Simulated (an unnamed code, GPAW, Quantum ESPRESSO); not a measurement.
# Bands by layer and vacuum level of the (100) face of bcc Be (8-atom slab), part 6 of 8

Wanted: the bands by layer, the work function or ionisation potential, and valence spectra of the (100) face of bcc Be (8-atom slab).

unnamed code, Quantum ESPRESSO 7.5 and GPAW 26.7.0; DFT, PBEsol, plane-wave PAW, default files, scalar-relativistic (the session's first sound run).

So far, work function, upper face (eV): step 2 (relaxing the atoms, PBEsol) 3.35; step 3 (bands by layer, PBEsol) 3.31; step 5 (Quantum ESPRESSO: planar potential) 3.31.

## Step 8: GPAW, plane waves

This step: DFT, PBEsol, PAW datasets of GPAW, plane waves, scalar-relativistic (GPAW 26.7.0).

GPAW, with its own PAW datasets and plane waves, is a further check on the main run's cell.

Input file run.py:

```python
import json
import numpy as np
from ase import Atoms
from ase.parallel import paropen
from gpaw import GPAW, PW, FermiDirac, Mixer, MixerDif, setup_paths

setup_paths.insert(0, '.')
atoms = Atoms(['Be', 'Be', 'Be', 'Be', 'Be', 'Be', 'Be', 'Be'],
              cell=[[2.506242, 0.0, 0.0], [0.0, 2.506242, 0.0], [0.0, 0.0, 21.771847]],
              scaled_positions=[[1.0, 1.0, 0.698205], [0.5, 0.5, 0.643668], [1.0, 1.0, 0.586068], [0.5, 0.5, 0.528778], [1.0, 1.0, 0.471222], [0.5, 0.5, 0.413932], [1.0, 1.0, 0.356332], [0.5, 0.5, 0.301795]],
              pbc=(True, True, True))
params = dict(mode=PW(420),
              xc='PBEsol',
              kpts={'size': (14, 14, 1), 'gamma': True},
              occupations=FermiDirac(0.05),
              nbands=-8,
              maxiter=200,
              txt='gs.txt',
              mixer=Mixer(0.05, 8, 80))
atoms.calc = calc = GPAW(**params)
atoms.get_potential_energy()
ef = calc.get_fermi_level()
nk, ns = len(calc.get_ibz_k_points()), calc.get_number_of_spins()
out = dict(free=atoms.get_potential_energy(force_consistent=True), ef=ef, nel=calc.get_number_of_electrons(), cell=atoms.cell[:], frac=atoms.get_scaled_positions(wrap=False),
           eig=[[calc.get_eigenvalues(k, s) for k in range(nk)] for s in range(ns)], forces=atoms.get_forces(apply_constraint=False))
out['v'] = calc.get_electrostatic_potential().mean(axis=(0, 1))
out['site_potential'] = calc.get_atomic_electrostatic_potentials()
dos = calc.dos(shift_fermi_level=False)
e = ef + np.arange(-30, 12, 0.05)
out['e'], out['dos'] = e - ef, dos.raw_dos(e, width=0.15)
kpts = [[0.5, 0.5, 0.0], [0.475, 0.475, 0.0], [0.45, 0.45, 0.0], [0.425, 0.425, 0.0], ..., [0.5, 0.464286, 0.0]]  # list cut here
bands = calc.fixed_density(kpts=kpts, symmetry='off', txt='bands.txt', convergence={'bands': -2})
out['band_e'] = [[bands.get_eigenvalues(k, s) for k in range(len(kpts))] for s in range(ns)]
bands.write('bands.gpw', mode='all')
with paropen('out.json', 'w') as f:
    json.dump(out, f, default=lambda a: a.tolist())
```

Launch:

```bash
$ gpaw-setup -f PBEsol Be > setup.log
$ OMP_NUM_THREADS=1 mpirun -n 8 gpaw python run.py > run.log
```

Numbers of over 12 decimals in the logs are rounded to 6 here.

The log of the run:

```text
__  _  _
 | _ |_)|_||  |
 |__||  | ||/\| - 26.7.0

units:  Angstrom and eV
cores:  8
OpenMP: True

Versions:

Paths:

Git-hashes:

OMP_NUM_THREADS: 1

Environment variables:
  GPAW_CPUPY:          False
  GPAW_DEBUG:          False
  GPAW_MPI_BACKEND:    cgpaw
  GPAW_MPI_OPTIONS:    None
  GPAW_NO_C_EXTENSION: False
  GPAW_NO_GPU_MPI:     False
  GPAW_TRACE:          False
  GPAW_USE_GPUS:       False

Input parameters:
  mode=PW(ecut=420.0),
  kpts=MonkhorstPack(size=(14, 14, 1), gamma=True),
  maxiter=200,
  mixer=Pulay(name='pulay', nmaxold=8, beta=0.05, weight=80, sigma=0.015, g_ss=None),
  nbands=-8,
  occupations=Occupations(name='fermi-dirac', width=0.05, fixmagmom=False),
  xc=XC(name='PBEsol')

Diagonalizing LCAO Hamiltonian
Converting LCAO to pw mode
   .-----.
  /|     |
 * |     |
 | |     |
 | |     |
 | |     |
 | |     |
 | |     |
 | |     |
 | |     |
 Be|     |
 | | Be  |
 | |     |
 Be|     |
 | | Be  |
 | |     |
 Be|     |
 | | Be  |
 | |     |
 Be|     |
 | | Be  |
 | |     |
 | |     |
 | |     |
 | |     |
 | |     |
 | |     |
 | .-----.
 |/     /
 *-----*

Atoms  # Å, Bohr magnetons
|   | symbol |        x |        y |         z |    initial magnetic moments |
|---|--------|----------|----------|-----------|-----------------------------|
| 0 |     Be | 2.506242 | 2.506242 | 15.201212 | ( 0.0000,  0.0000,  0.0000) |
| 1 |     Be | 1.253121 | 1.253121 | 14.013841 | ( 0.0000,  0.0000,  0.0000) |
| 2 |     Be | 2.506242 | 2.506242 | 12.759783 | ( 0.0000,  0.0000,  0.0000) |
| 3 |     Be | 1.253121 | 1.253121 | 11.512474 | ( 0.0000,  0.0000,  0.0000) |
| 4 |     Be | 2.506242 | 2.506242 | 10.259373 | ( 0.0000,  0.0000,  0.0000) |
| 5 |     Be | 1.253121 | 1.253121 |  9.012064 | ( 0.0000,  0.0000,  0.0000) |
| 6 |     Be | 2.506242 | 2.506242 |  7.758006 | ( 0.0000,  0.0000,  0.0000) |
| 7 |     Be | 1.253121 | 1.253121 |  6.570635 | ( 0.0000,  0.0000,  0.0000) |

Unit cell  # Å
| periodic |        x |        y |         z |   lengths |    angles |
|----------|----------|----------|-----------|-----------|-----------|
|      yes | 2.506242 | 0.000000 |  0.000000 |  2.506242 | 90.000000 |
|      yes | 0.000000 | 2.506242 |  0.000000 |  2.506242 | 90.000000 |
|      yes | 0.000000 | 0.000000 | 21.771847 | 21.771847 | 90.000000 |

Number of symmetries: 8
Symmetry operations  # r_c * U_cc + t_c -> r_c
|   | kind |            matrix            |
|---|------|------------------------------|
| 0 |  E   |  1, 0, 0,  0, 1, 0,  0, 0, 1 |
| 1 |  σ   |  1, 0, 0,  0,-1, 0,  0, 0, 1 |
| 2 |  σ   |  0, 1, 0,  1, 0, 0,  0, 0, 1 |
| 3 |  C4  |  0, 1, 0, -1, 0, 0,  0, 0, 1 |
| 4 |  C4  |  0,-1, 0,  1, 0, 0,  0, 0, 1 |
| 5 |  σ   |  0,-1, 0, -1, 0, 0,  0, 0, 1 |
| 6 |  σ   | -1, 0, 0,  0, 1, 0,  0, 0, 1 |
| 7 |  C2  | -1, 0, 0,  0,-1, 0,  0, 0, 1 |

BZ-sampling:
  Number of BZ points: 196
  Number of IBZ points: 36

  Monkhorst-Pack size: [14, 14, 1]
  Monkhorst-Pack shift: [0.035714, 0.035714, 0.0]

K-points  # in reciprocal-cell coordinates
|     |                                coordinates |     weight |
|-----|--------------------------------------------|------------|
|   0 | (  0.00000000,   0.00000000,   0.00000000) | 0.00510204 |
|   1 | (  0.07142857,   0.00000000,   0.00000000) | 0.02040816 |
|   2 | (  0.07142857,   0.07142857,   0.00000000) | 0.02040816 |
|   3 | (  0.14285714,   0.00000000,   0.00000000) | 0.02040816 |
|   4 | (  0.14285714,   0.07142857,   0.00000000) | 0.04081633 |
|   5 | (  0.14285714,   0.14285714,   0.00000000) | 0.02040816 |
|   6 | (  0.21428571,   0.00000000,   0.00000000) | 0.02040816 |
|   7 | (  0.21428571,   0.07142857,   0.00000000) | 0.04081633 |
|   8 | (  0.21428571,   0.14285714,   0.00000000) | 0.04081633 |
|   9 | (  0.21428571,   0.21428571,   0.00000000) | 0.02040816 |
| ... |                                            |            |
|  35 | (  0.50000000,   0.50000000,   0.00000000) | 0.00510204 |

Plane wave coefficients: 2706
Cutoff: 420.0 eV

Spin-components: 1 (collinear spins)
Bands:           16
Projectors:      40
Spin-degeneracy: 2
Datatype:        complex128

  Storage: CPU
  Wave functions: 24_413_184 bytes (3_051_648 per core)
  Projectors: 33_568_128 bytes (4_196_016 per core)

Parallelization:
  kpt:    4
  domain: 2
  band:   1

Density:
  Valence electrons: 16.0
  Components: 1
  Grid points: [ 12  12 105]
  Charge: 0.0  # |e|

Potential:
  Grid points: [ 12  12 105]

species:
  Be:
    name:    Beryllium
    Z:       4.0
    valence: 2
    core:    2
    charge:  0.0  # [|e|]
    compensation charges:
      type: gauss
      rc: 0.25  # [Å]
      lmax: 2
    cutoffs:
      filter: 1.42  # [Å]
      core: 1.77  # [Å]
    projectors
    | kind |    occ | energy [eV] | rcut [Å] |
    |------|--------|-------------|----------|
    |   2s |  2.000 |      -5.543 |    0.794 |
    |   2p |  0.000 |      -1.968 |    0.794 |
    |    s |        |      21.668 |    0.794 |
    |    p |        |      25.243 |    0.794 |
    |    d |        |       0.000 |    0.794 |

    Using partial waves for Be as LCAO basis

Reference energy: -3164.212292  # eV

eigensolver:
  PPCG
  Converge bands: occupied
  niter=2

density mixing:
  Pulay-Mixer
  Linear mixing parameters: 0.05
  Old densities: 8
  Fourier metric: weight=80, sigma=0.015

occupation numbers:
  Fermi-Dirac:
    width: 0.0500  # eV

poisson solver:
  ecut: 3360.0  # eV

xc functional:
  name: PBEsol with 2 nearest neighbor stencil

convergence criteria:
- Maximum [total energy] change in last 3 cyles: 0.0005 eV / valence electron
- Maximum integral of absolute [dens]ity change: 0.0001 electrons / valence electron
- Maximum integral of absolute [eigenst]ate change: 4e-08 eV^2 / valence electron
maximum number of iterations: 200

SCF iterations
|iter     |      energy | eigst |  dens |
|---------|-------------|-------|-------|
|iter:   1|  -30.804403 | +0.27 |       |
|iter:   2|  -30.202453 | -1.00 | -0.95 |
|iter:   3|  -29.777498 | -2.14 | -1.06 |
|iter:   4|  -29.539021 | -2.07 | -1.16 |
|iter:   5|  -29.540584 | -3.01 | -1.45 |
|iter:   6|  -29.558162 | -2.90 | -1.56 |
|iter:   7|  -29.555443 | -3.90 | -1.91 |
|iter:   8|  -29.571828 | -3.94 | -1.94 |
|iter:   9|  -29.572516 | -5.17 | -2.57 |
|iter:  10|  -29.572563c| -5.23 | -2.58 |
|iter:  11|  -29.572586c| -6.47 | -3.35 |
|iter:  12|  -29.572591c| -7.37 | -3.70 |
|iter:  13|  -29.572588c| -7.80c| -4.26c|

Converged in 13 steps
Energy contributions relative to reference atoms: (reference = -3164.212292)

Energy contributions:
  Kinetic:          18.553298
  Coulomb:          -5.877883
  Zero:             -0.000581
  External:          0.000000
  Xc:              -42.244281
  Entropy:          -0.006281
  Spinorbit:         0.000000
  ----------------------------
  Free energy:     -29.575728
  Extrapolated:    -29.572588

dipole moment: (-10.613098, -10.613098, 0.000230)  # |e|*Ang

Fermi level: 2.078
Eigenvalues  # (at kpt = [0.000, 0.000, 0.000])
| band index |      eig [eV] | occ [0-2] |
|------------|---------------|-----------|
|          0 |        -9.736 |     2.000 |
|          1 |        -8.975 |     2.000 |
|          2 |        -7.719 |     2.000 |
|          3 |        -6.017 |     2.000 |
|          4 |        -4.035 |     2.000 |
|          5 |        -1.990 |     2.000 |
|          6 |         0.068 |     2.000 |
|          7 |         2.178 |     0.240 |
|          8 |         4.191 |     0.000 |
|          9 |         5.345 |     0.000 |
|         10 |         5.655 |     0.000 |
|         11 |         6.465 |     0.000 |
|         12 |         6.465 |     0.000 |
|         13 |         7.317 |     0.000 |
|         14 |         7.317 |     0.000 |
|         15 |         7.322 |     0.000 |

No gap
No difference between direct/indirect transitions

Forces  # eV/Ang
|        x |       y |        z |
|----------|---------|----------|
|  0.00000 | 0.00000 | -0.05359 |  # Be   0
|  0.00000 | 0.00000 | -0.05037 |  # Be   1
|  0.00000 | 0.00000 |  0.00498 |  # Be   2
|  0.00000 | 0.00000 |  0.00306 |  # Be   3
|  0.00000 | 0.00000 | -0.00306 |  # Be   4
|  0.00000 | 0.00000 | -0.00498 |  # Be   5
| -0.00000 | 0.00000 |  0.05037 |  # Be   6
|  0.00000 | 0.00000 |  0.05359 |  # Be   7

```

Hardware: 8 MPI ranks of Arm Neoverse N1, shared host.

Numbers from this step:

```
free energy               : -29.58 eV
Fermi energy              : 2.078 eV
work function, upper face : 3.313 eV
work function, lower face : 3.313 eV
DOS at the Fermi level    : 0.782 states/eV/cell
```

A(k,E), total over k along the path and E. Zero: Fermi level.

Ten even steps from '0' (0.0 eV⁻¹) to '9' (6.0 eV⁻¹), each cell a mean:
```
000113221345343220000000011000
002100344221111211100000002000
001000102321112013222112345100
011001010111112100222332112500
130011111100000200000000001741
864442234100000131101011343399
744321111121112113343443100016
432212211000110100000000000013
211121230000000010000000000032
010121212100000000000000000220
012202200121112220000000000200
322122200001110001000000003013
111122010000000002000000021131
012321001100000122300000220310
432210100121112100231013203124
233110110000100000223431032231
431101011000000001120001323334
011101001100000110032134233410
001110100121112100123421334000
001110010000000001103244331000
000211011000000011012434300000
000010101100000110112431000000
```
Columns: k along the path (Å⁻¹) from 0 to 4.28; rows upwards: E (eV) from -7.7 to 3.7.

Peaks of A(k,E) at the labelled points: for each region the eleven nearest the zero at most, each over 6 % of that point's highest, and the highest may be left out; weight and spread sum the levels within three half widths or 0.3 eV, so near peaks share levels. Peaks of the spectral function, the first 40 of 52 rows:

```
point  weight on  E (eV)  A (1/eV)  weight near the peak  rms spread of levels (eV)
    M      total   -4.78     4.387                     2                          0
    M      total   -3.88     4.415                     2                          0
    M      total   -2.36     4.345                     2                          0
    M      total   -0.28     4.623                     2                          0
    M      total    0.62     10.68                     6                      0.072
    M        top   -4.78     1.095                 0.488                          0
    M        top   -3.88     1.925                 0.886                          0
    M        top   -2.36     1.457                  0.67                          0
    M        top   -0.28     1.621                 0.709                          0
    M        top     0.6      3.17                 1.766                      0.072
    M     middle   -4.78     2.197                 1.024                          0
    M     middle   -3.88     0.564                 0.228                          0
    M     middle   -2.36     1.431                 0.661                          0
    M     middle   -0.28      1.38                 0.581                          0
    M     middle    0.66     4.455                 2.468                      0.069
    Γ      total   -6.12     2.135                     1                          0
    Γ      total   -4.06     2.144                     1                          0
    Γ      total   -2.02     2.144                     1                          0
    Γ      total     0.1     2.157                     1                          0
    Γ      total    2.12     2.191                     1                          0
    Γ      total    3.28     2.581                     2                      0.155
    Γ      total    3.56     2.567                     2                      0.155
    Γ        top   -6.12     0.858                 0.402                          0
    Γ        top   -4.06     0.814                  0.38                          0
    Γ        top   -2.02     0.846                 0.395                          0
    Γ        top     0.1     0.917                 0.427                          0
    Γ        top    2.12     0.703                 0.323                          0
    Γ        top    3.58     0.751                 0.456                       0.14
    Γ     middle   -6.12     0.419                 0.196                          0
    Γ     middle   -4.06     0.514                  0.24                          0
    Γ     middle   -2.02     0.448                 0.209                          0
    Γ     middle     0.1     0.306                 0.141                          0
    Γ     middle    2.12     0.547                 0.255                          0
    Γ     middle    3.26     0.198                 0.103                      0.115
    X      total   -7.38     4.492                     2                          0
    X      total   -6.74     4.568                     2                          0
    X      total   -5.76     4.411                     2                          0
    X      total   -4.32     4.313                     2                          0
    X      total    0.36     4.283                     2                          0
    X      total    2.06     4.269                     2                          0
```

The planar mean, electrostatic potential oscillates, so the rows of the table below give means over windows of 1.24 Å about each position, cut where the curve ends. Its maxima inside the range that stand out by 2 % of the span (Å: eV): 7.2: -6.23, 8.4: -5.77, 9.6: -5.82, 10.9: -5.77, 12.1: -5.82, 13.4: -5.77, 14.6: -6.23. Its minima: 6.6: -10.7, 7.8: -10.9, 9.0: -11.0, 10.3: -11.0, 11.5: -11.0, 12.8: -11.0, 14.0: -10.9, 15.1: -10.7.

From the Fermi level. Table of planar mean, electrostatic potential by z; means over each step:

```
z (Å)  planar mean, electrostatic potential (eV)
 0.62                                       3.31
 1.86                                       3.31
 3.10                                       3.30
 4.34                                       3.12
 5.58                                    0.00718
 6.82                                      -8.16
 8.06                                      -8.15
 9.30                                      -8.22
10.54                                      -8.19
11.78                                      -8.22
13.02                                      -8.20
14.26                                      -8.36
15.50                                      -6.11
16.74                                       2.33
17.98                                       3.26
19.22                                       3.31
20.46                                       3.31
```

The DOS has structure finer than the step of the table below, so its rows give means over 0.5 eV, whole bins alone (the curve runs from -13.1 to 2 eV). Peaks (eV: height): -7.30: 1.82, -6.70: 2.02, -5.40: 2.82, -4.50: 2.6, -3.70: 2.85, -3.00: 2.05, 0.60: 4.75.

DOS against E, zero at the Fermi level; means over each step:

```
E (eV)  DOS (states/eV/cell)
 -12.5                     0
 -12.0                0.0642
 -11.5                 0.347
 -11.0                 0.583
 -10.5                 0.712
 -10.0                 0.706
  -9.5                  1.21
  -9.0                  1.00
  -8.5                  1.13
  -8.0                  1.26
  -7.5                  1.64
  -7.0                  1.32
  -6.5                  1.65
  -6.0                  1.84
  -5.5                  2.22
  -5.0                  1.79
  -4.5                  2.10
  -4.0                  2.50
  -3.5                  2.44
  -3.0                  1.78
  -2.5                  1.79
  -2.0                  1.28
  -1.5                  1.13
  -1.0                 0.654
  -0.5                 0.459
   0.0                  1.39
   0.5                  4.10
   1.0                  3.16
   1.5                  1.13
```

Levels are drawn here with a half width of 0.15 eV, so heights of A(k,E) don't compare between steps with other widths.

(Continued in part 7 of 8.)

[Logs are printed without paths, hosts, clocks, repeated set-up lines and the standing remarks that a program may print on its own settings, such as how far it seeks lower states.]

[Hosts, paths, dates, database ids (printed as entryN), source tags and the programs' standing remarks are cut or masked in the printed files.]

[Maps of the electrostatic potential energy from the unnamed code leave out the sawtooth potential of an applied field or a dipole correction, so their vacuum need not be flat; work functions include it.]
